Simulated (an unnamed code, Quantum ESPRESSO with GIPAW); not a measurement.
**Shieldings and field gradients in TiO2**

Wanted: NMR shieldings and quadrupolar couplings for each site of TiO2.

Program: Quantum ESPRESSO with GIPAW 8.0dev (patched build). Level of theory: DFT, PBEsol, plane-wave PAW (pslibrary 1.0.0 recipes), scalar-relativistic, GIPAW; a patched development version of the program. Results are calculated unless marked as measured.

## (1) Set-up

It takes space group P3_121 (No. 152, trigonal). The conventional cell has a = 5.291 Å, b = 5.291 Å, c = 6.133 Å, α = 90.00°, β = 90.00°, γ = 120.00°. Ti has 4 O at 1.81 Å nearest. Nearest to O lie 2 Ti at 1.81 Å. Farther neighbours and most contacts between anions are not listed.

The cell is an entry of the Crystallography Open Database; it need not be the form that is stable at ambient conditions.

This structure had its atoms relaxed beforehand (DFT, PBEsol, plane-wave PAW (pslibrary 1.0.0 recipes), Quantum ESPRESSO with GIPAW), starting from the database entry, since shieldings follow bond lengths closely.

## (2) Self-consistent run

The shielding is a linear response of the occupied states, which this run provides. It is converged far beyond what an energy needs, since the response uses the wavefunctions themselves. No empty states are asked for: the response is solved without them. The mesh has a spacing of 0.35 Å⁻¹ at most. The PAW files were made with ld1.x from the pslibrary 1.0.0 recipes, with GIPAW reconstruction switched on.

The input, scf.in:

```
&control
  calculation = 'scf'
  prefix = 'x'
  outdir = './tmp/'
  pseudo_dir = './'
/
&system
  ibrav = 0
  nat = 9
  ntyp = 2
  ecutwfc = 60
  ecutrho = 580
  nbnd = 36
/
&electrons
  conv_thr = 1.0d-10
  mixing_beta = 0.7
  electron_maxstep = 100
/
ATOMIC_SPECIES
  Ti 47.867 Ti.pbesol-spn-kjpaw_psl.1.0.0-gipaw.UPF
  O 15.999 O.pbesol-n-kjpaw_psl.1.0.0-gipaw.UPF
CELL_PARAMETERS angstrom
  5.29100000 0.00000000 0.00000000
  -2.64550000 4.58214041 0.00000000
  0.00000000 0.00000000 6.13300000
ATOMIC_POSITIONS crystal
  Ti 0.54528774 0.54528774 -0.00000000
  Ti 0.00000000 0.45471226 0.66666667
  Ti 0.45471226 0.00000000 0.33333333
  O 0.59058274 0.88431061 0.10519583
  O 0.11568939 0.70627213 0.43852917
  O 0.29372787 0.40941726 0.77186250
  O 0.88431061 0.59058274 0.89480417
  O 0.70627213 0.11568939 0.56147083
  O 0.40941726 0.29372787 0.22813750
K_POINTS automatic
  4 4 3 1 1 1
```

On the command line:

```bash
$ mpirun -np 4 pw.x -nk 4 -in scf.in > scf.out
```

Log:

```text
using ibrav=0 with symmetry is DISCOURAGED, use correct ibrav instead

     bravais-lattice index     =            0
     lattice parameter (alat)  =       9.9985  a.u.
     unit-cell volume          =    1003.4038 (a.u.)^3
     number of atoms/cell      =            9
     number of atomic types    =            2
     number of electrons       =        72.00
     number of Kohn-Sham states=           36
     kinetic-energy cutoff     =      60.0000  Ry
     charge density cutoff     =     580.0000  Ry
     scf convergence threshold =      1.0E-10
     mixing beta               =       0.7000
     number of iterations used =            8  plain     mixing
     Exchange-correlation= SLA-PW-PSX-PSC
                           (   1   4  10   8   0   0   0)
[...]
Ti               12.00    47.86700     Ti( 1.00)
     O                 6.00    15.99900     O ( 1.00)

      6 Sym. Ops. (no inversion) found ( 4 have fractional translation)
[...]
number of k points=    16
[...]
Dense  grid:   236813 G-vectors     FFT dimensions: (  80,  80,  90)

     Smooth grid:    63051 G-vectors     FFT dimensions: (  50,  50,  60)

     Check: negative core charge=   -0.000003

     Initial potential from superposition of free atoms

     starting charge      71.9959, renormalised to      72.0000
     Starting wfcs are   54 randomized atomic wfcs

     Self-consistent Calculation

     iteration #  1     ecut=    60.00 Ry     beta= 0.70
     Davidson diagonalization with overlap
     ethr =  1.00E-02,  avg # of iterations =  1.0

     total energy              =    -790.85396363 Ry
     estimated scf accuracy    <       4.19741866 Ry

     iteration #  2     ecut=    60.00 Ry     beta= 0.70
     Davidson diagonalization with overlap
     ethr =  5.83E-03,  avg # of iterations =  9.8

     total energy              =    -791.73437176 Ry
     estimated scf accuracy    <      11.77282008 Ry

     iteration #  3     ecut=    60.00 Ry     beta= 0.70
     Davidson diagonalization with overlap
     ethr =  5.83E-03,  avg # of iterations =  4.1

     total energy              =    -791.88730848 Ry
     estimated scf accuracy    <       2.04540315 Ry

[...]
c_bands: 1 eigenvalues not converged on the other pools
[...]
c_bands: 3 eigenvalues not converged on the other pools
[...]
total energy              =    -793.37143152 Ry
[...]
iteration # 36     ecut=    60.00 Ry     beta= 0.70
     Davidson diagonalization with overlap
     ethr =  2.64E-12,  avg # of iterations =  8.4

     total energy              =    -793.37143152 Ry
     estimated scf accuracy    <          1.7E-10 Ry

     iteration # 37     ecut=    60.00 Ry     beta= 0.70
     Davidson diagonalization with overlap
     ethr =  2.38E-13,  avg # of iterations =  7.9

     End of self-consistent calculation
     [one-electron energies left out]

!    total energy              =    -793.37143152 Ry
     total all-electron energy =     -6018.416020 Ry
     estimated scf accuracy    <          2.0E-11 Ry

     The total energy is the sum of the following terms:
     one-electron contribution =    -367.27974622 Ry
     hartree contribution      =     207.41015659 Ry
     xc contribution           =     -99.02846349 Ry
     ewald contribution        =    -288.67615563 Ry
     one-center paw contrib.   =    -245.79722278 Ry

     convergence has been achieved in  37 iterations
[...]
JOB DONE.
```

The job ended after 3 min (4 MPI ranks of Arm Neoverse V1, shared host; peak memory 1.4 GiB).

It converged in 37 cycles to an estimated accuracy of 2e-11 Ry, on 16 irreducible k-points.

## (3) GIPAW: job nmr

The job finds the current that a weak uniform field induces (applied as a long wave, q_gipaw) and the field that this current makes at each nucleus. On atoms with p or d valence electrons much of the paramagnetic part arises close to the nucleus, where the PAW partial waves rebuild the true states. pawproj makes the reconstruction use the PAW data sets' own projectors.

The input, nmr.in:

```
&inputgipaw
  job = 'nmr'
  prefix = 'x'
  tmp_dir = './tmp/'
  restart_mode = 'from_scratch'
  verbosity = 'low'
  q_gipaw = 0.01
  spline_ps = .true.
  conv_threshold = 1.0d-11
  use_nmr_macroscopic_shape = .false.
  pawproj(1) = .true.
  pawproj(2) = .true.
/
```

On the command line:

```bash
$ mpirun -np 4 gipaw.x -in nmr.in > nmr.out
```

Log:

```text
[banner, memory and clock lines left out]
[a note of our patched build left out]

     Parallelizing q-star over 1 images

     IMPORTANT: XC functional enforced from input :
     Exchange-correlation= PBESOL
                           (   1   4  10   8   0   0   0)
     Any further DFT definition will be discarded
     Please, verify this is what you really want

     Check: negative core charge=   -0.000003
[...]
WARNING: some symmetry operations do not permute x, y and z, so the susceptibility and the shape term are
     wrong: all shieldings move alike (in wurtzite BN nosym gave 13 and 6 ppm more at 3 and 6 points an axis).
     Run pw.x with nosym, and raise the mesh until the susceptibility stays

     alpha_pv=    109.8145 eV

     spline_ps is .false., expect some extrapolation errors

     q-space interpolation up to    72.00 Rydberg

     GIPAW job: nmr
     NMR macroscopic correction: no
[...]
Computing the magnetic susceptibility     isolve=0    ethr=  0.1000E-10
     Starting from scratch
     k-point #    1 of    16      pool #  1    cpu time:       1.7
[...]
End of magnetic susceptibility calculation

     f-sum rule (1st term):
           -66.8300         -0.0000          0.0000
            -0.0000        -66.8300          0.0000
            -0.0000         -0.0000        -66.7740

     f-sum rule (2nd term):
            -3.5809          0.0000         -0.0000
             0.0000         -3.5809         -0.0000
             0.0000          0.0000         -3.6371

     f-sum rule (should be   -70.4035):
           -70.4108         -0.0000         -0.0000
            -0.0000        -70.4108         -0.0000
            -0.0000         -0.0000        -70.4110

[... susceptibilities left out ...]
     Contributions to the NMR chemical shifts: -------------------------------

     Macroscopic shape contribution in ppm:                    0.00
             0.0000          0.0000          0.0000
             0.0000          0.0000          0.0000
             0.0000          0.0000          0.0000

     Core contribution in ppm:

     Atom  1  Ti  pos: (  0.272644  0.472233  0.000000)  core sigma:        1408.31
     Atom  2  Ti  pos: ( -0.227356  0.393792  0.772759)  core sigma:        1408.31
     Atom  3  Ti  pos: (  0.454712  0.000000  0.386379)  core sigma:        1408.31
     Atom  4  O   pos: (  0.148427  0.765835  0.121937)  core sigma:         270.50
     Atom  5  O   pos: ( -0.237447  0.611650  0.508316)  core sigma:         270.50
     Atom  6  O   pos: (  0.089019  0.354566  0.894695)  core sigma:         270.50
     Atom  7  O   pos: (  0.589019  0.511460  1.037202)  core sigma:         270.50
     Atom  8  O   pos: (  0.648427  0.100190  0.650822)  core sigma:         270.50
     Atom  9  O   pos: (  0.262553  0.254376  0.264443)  core sigma:         270.50

     Bare contribution in ppm:

     Atom  1  Ti  pos: (  0.272644  0.472233  0.000000)  bare sigma:        -212.82
[...]
Atom  2  Ti  pos: ( -0.227356  0.393792  0.772759)  bare sigma:        -212.82
[...]
Atom  3  Ti  pos: (  0.454712  0.000000  0.386379)  bare sigma:        -212.82
[...]
Atom  4  O   pos: (  0.148427  0.765835  0.121937)  bare sigma:        -118.11
[...]
Atom  5  O   pos: ( -0.237447  0.611650  0.508316)  bare sigma:        -118.11
[...]
Atom  6  O   pos: (  0.089019  0.354566  0.894695)  bare sigma:        -118.11
[...]
Atom  7  O   pos: (  0.589019  0.511460  1.037202)  bare sigma:        -118.11
[...]
Atom  8  O   pos: (  0.648427  0.100190  0.650822)  bare sigma:        -118.11
[...]
Atom  9  O   pos: (  0.262553  0.254376  0.264443)  bare sigma:        -118.11
[...]
Diamagnetic contribution in ppm:

     Atom  1  Ti  pos: (  0.272644  0.472233  0.000000)  dia sigma:          13.90
[...]
Atom  2  Ti  pos: ( -0.227356  0.393792  0.772759)  dia sigma:          13.90
[...]
Atom  3  Ti  pos: (  0.454712  0.000000  0.386379)  dia sigma:          13.90
[...]
Atom  4  O   pos: (  0.148427  0.765835  0.121937)  dia sigma:          17.37
[...]
Atom  5  O   pos: ( -0.237447  0.611650  0.508316)  dia sigma:          17.37
[...]
Atom  6  O   pos: (  0.089019  0.354566  0.894695)  dia sigma:          17.37
[...]
Atom  7  O   pos: (  0.589019  0.511460  1.037202)  dia sigma:          17.37
[...]
Atom  8  O   pos: (  0.648427  0.100190  0.650822)  dia sigma:          17.37
[...]
Atom  9  O   pos: (  0.262553  0.254376  0.264443)  dia sigma:          17.37
[...]
Paramagnetic contribution in ppm:

     Atom  1  Ti  pos: (  0.272644  0.472233  0.000000)  para sigma:        -628.89
[...]
Atom  2  Ti  pos: ( -0.227356  0.393792  0.772759)  para sigma:        -628.89
[...]
Atom  3  Ti  pos: (  0.454712  0.000000  0.386379)  para sigma:        -628.89
[...]
Atom  4  O   pos: (  0.148427  0.765835  0.121937)  para sigma:        -302.71
[...]
Atom  5  O   pos: ( -0.237447  0.611650  0.508316)  para sigma:        -302.71
[...]
Atom  6  O   pos: (  0.089019  0.354566  0.894695)  para sigma:        -302.71
[...]
Atom  7  O   pos: (  0.589019  0.511460  1.037202)  para sigma:        -302.71
[...]
Atom  8  O   pos: (  0.648427  0.100190  0.650822)  para sigma:        -302.71
[...]
Atom  9  O   pos: (  0.262553  0.254376  0.264443)  para sigma:        -302.71
[...]
Paramagnetic US occ-occ contribution in ppm:

     Atom  1  Ti  pos: (  0.272644  0.472233  0.000000)  para_oo sigma:         -10.50
[...]
Atom  2  Ti  pos: ( -0.227356  0.393792  0.772759)  para_oo sigma:         -10.50
[...]
Atom  3  Ti  pos: (  0.454712  0.000000  0.386379)  para_oo sigma:         -10.50
[...]
Atom  4  O   pos: (  0.148427  0.765835  0.121937)  para_oo sigma:           1.56
[...]
Atom  5  O   pos: ( -0.237447  0.611650  0.508316)  para_oo sigma:           1.56
[...]
Atom  6  O   pos: (  0.089019  0.354566  0.894695)  para_oo sigma:           1.56
[...]
Atom  7  O   pos: (  0.589019  0.511460  1.037202)  para_oo sigma:           1.56
[...]
Atom  8  O   pos: (  0.648427  0.100190  0.650822)  para_oo sigma:           1.56
[...]
Atom  9  O   pos: (  0.262553  0.254376  0.264443)  para_oo sigma:           1.56
[...]
Paramagnetic US L_R Q_R contribution in ppm:

     Atom  1  Ti  pos: (  0.272644  0.472233  0.000000)  para_lq sigma:        -784.73
[...]
Atom  2  Ti  pos: ( -0.227356  0.393792  0.772759)  para_lq sigma:        -784.73
[...]
Atom  3  Ti  pos: (  0.454712  0.000000  0.386379)  para_lq sigma:        -784.73
[...]
Atom  4  O   pos: (  0.148427  0.765835  0.121937)  para_lq sigma:        -263.33
[...]
Atom  5  O   pos: ( -0.237447  0.611650  0.508316)  para_lq sigma:        -263.33
[...]
Atom  6  O   pos: (  0.089019  0.354566  0.894695)  para_lq sigma:        -263.33
[...]
Atom  7  O   pos: (  0.589019  0.511460  1.037202)  para_lq sigma:        -263.33
[...]
Atom  8  O   pos: (  0.648427  0.100190  0.650822)  para_lq sigma:        -263.33
[...]
Atom  9  O   pos: (  0.262553  0.254376  0.264443)  para_lq sigma:        -263.33
[...]
Total NMR chemical shifts in ppm: ---------------------------------------
     (adopting the Simpson convention for anisotropy and asymmetry)-----------

     Atom  1  Ti  pos: (  0.272644  0.472233  0.000000)  Total sigma:        -214.73
          -221.7864         -6.3128         78.4344
            -6.3128       -229.0758        -45.2842
           -81.7170         47.1793       -193.3171

     Ti      1    anisotropy:     32.33    eta:    0.6697
[...]
Atom  2  Ti  pos: ( -0.227356  0.393792  0.772759)  Total sigma:        -214.73
[... its tensor is left out ...]
     Atom  3  Ti  pos: (  0.454712  0.000000  0.386379)  Total sigma:        -214.73
[... its tensor is left out ...]
     Atom  4  O   pos: (  0.148427  0.765835  0.121937)  Total sigma:        -394.71
          -461.5822       -202.7833       -217.1742
          -197.4917       -336.5795        234.5531
          -210.1518        250.8511       -385.9744

     O       4    anisotropy:    666.33    eta:    0.1082
[...]
Atom  5  O   pos: ( -0.237447  0.611650  0.508316)  Total sigma:        -394.71
[... its tensor is left out ...]
     Atom  6  O   pos: (  0.089019  0.354566  0.894695)  Total sigma:        -394.71
[... its tensor is left out ...]
     Atom  7  O   pos: (  0.589019  0.511460  1.037202)  Total sigma:        -394.71
[... its tensor is left out ...]
     Atom  8  O   pos: (  0.648427  0.100190  0.650822)  Total sigma:        -394.71
[... its tensor is left out ...]
     Atom  9  O   pos: (  0.262553  0.254376  0.264443)  Total sigma:        -394.71
[... its tensor is left out ...]
```

Elapsed: 21 min, on 4 MPI ranks; peak memory 0.91 GiB; 83 min of CPU time.

The f-sum rule is met to 0.0075 of 70.4 (0.01 %). Converged shieldings require that this miss be small, but a small miss does not prove them. gipaw.x warns that with these symmetry operations the susceptibility and the shape term are unreliable; the other terms are not touched.

From the symmetric part of each tensor, with principal values σ11 ≤ σ22 ≤ σ33: σ_iso is their mean, the span is σ33 − σ11 and the skew 3(σ_iso − σ22)/span. (gipaw.x prints an anisotropy in another convention.)

```csv
site,atom no.,atoms in cell,σ_iso (ppm),span (ppm),skew
Ti,1,3,-215,40,0.27
O,4,6,-394.7,690.4,0.86
```

The macroscopic shape term is switched off. For a spherical sample the valence susceptibility of this run would add about 1 ppm to every site, a rough estimate, since the susceptibility converges slowly and lacks part of the PAW terms, above all in hexagonal and trigonal cells. Differences within the crystal don't depend on it, but shieldings of different compounds can't be compared to better than a few ppm without it.

In this run the largest span is that of O (site symmetry 1), with principal values -640.8, -592.8 and 49.5 ppm.

How the isotropic values are made up (ppm). The core part is that of the free atom's core; bare is the current of the smooth valence states; the last two are what the PAW spheres add to the diamagnetic and the paramagnetic current:

```csv
site,core,bare,"reconstruction, dia","reconstruction, para"
Ti,1408.3,-212.8,13.9,-1424.1
O,270.5,-118.1,17.4,-564.5
```

(Part 1 of 2 ends here.)

[Banner, clock, file and message-heading lines were taken out of the pw.x and gipaw.x logs.]

[Logs are printed without paths, hosts, clocks, repeated set-up lines and the standing remarks that a program may print on its own settings, such as how far it seeks lower states.]

[Hosts, paths, dates, database ids (printed as entryN), source tags and the programs' standing remarks are cut or masked in the printed files.]

[Where no reference line passes its bar on scatter, no shift is given, so a measured shift of this compound may stand uncompared.]
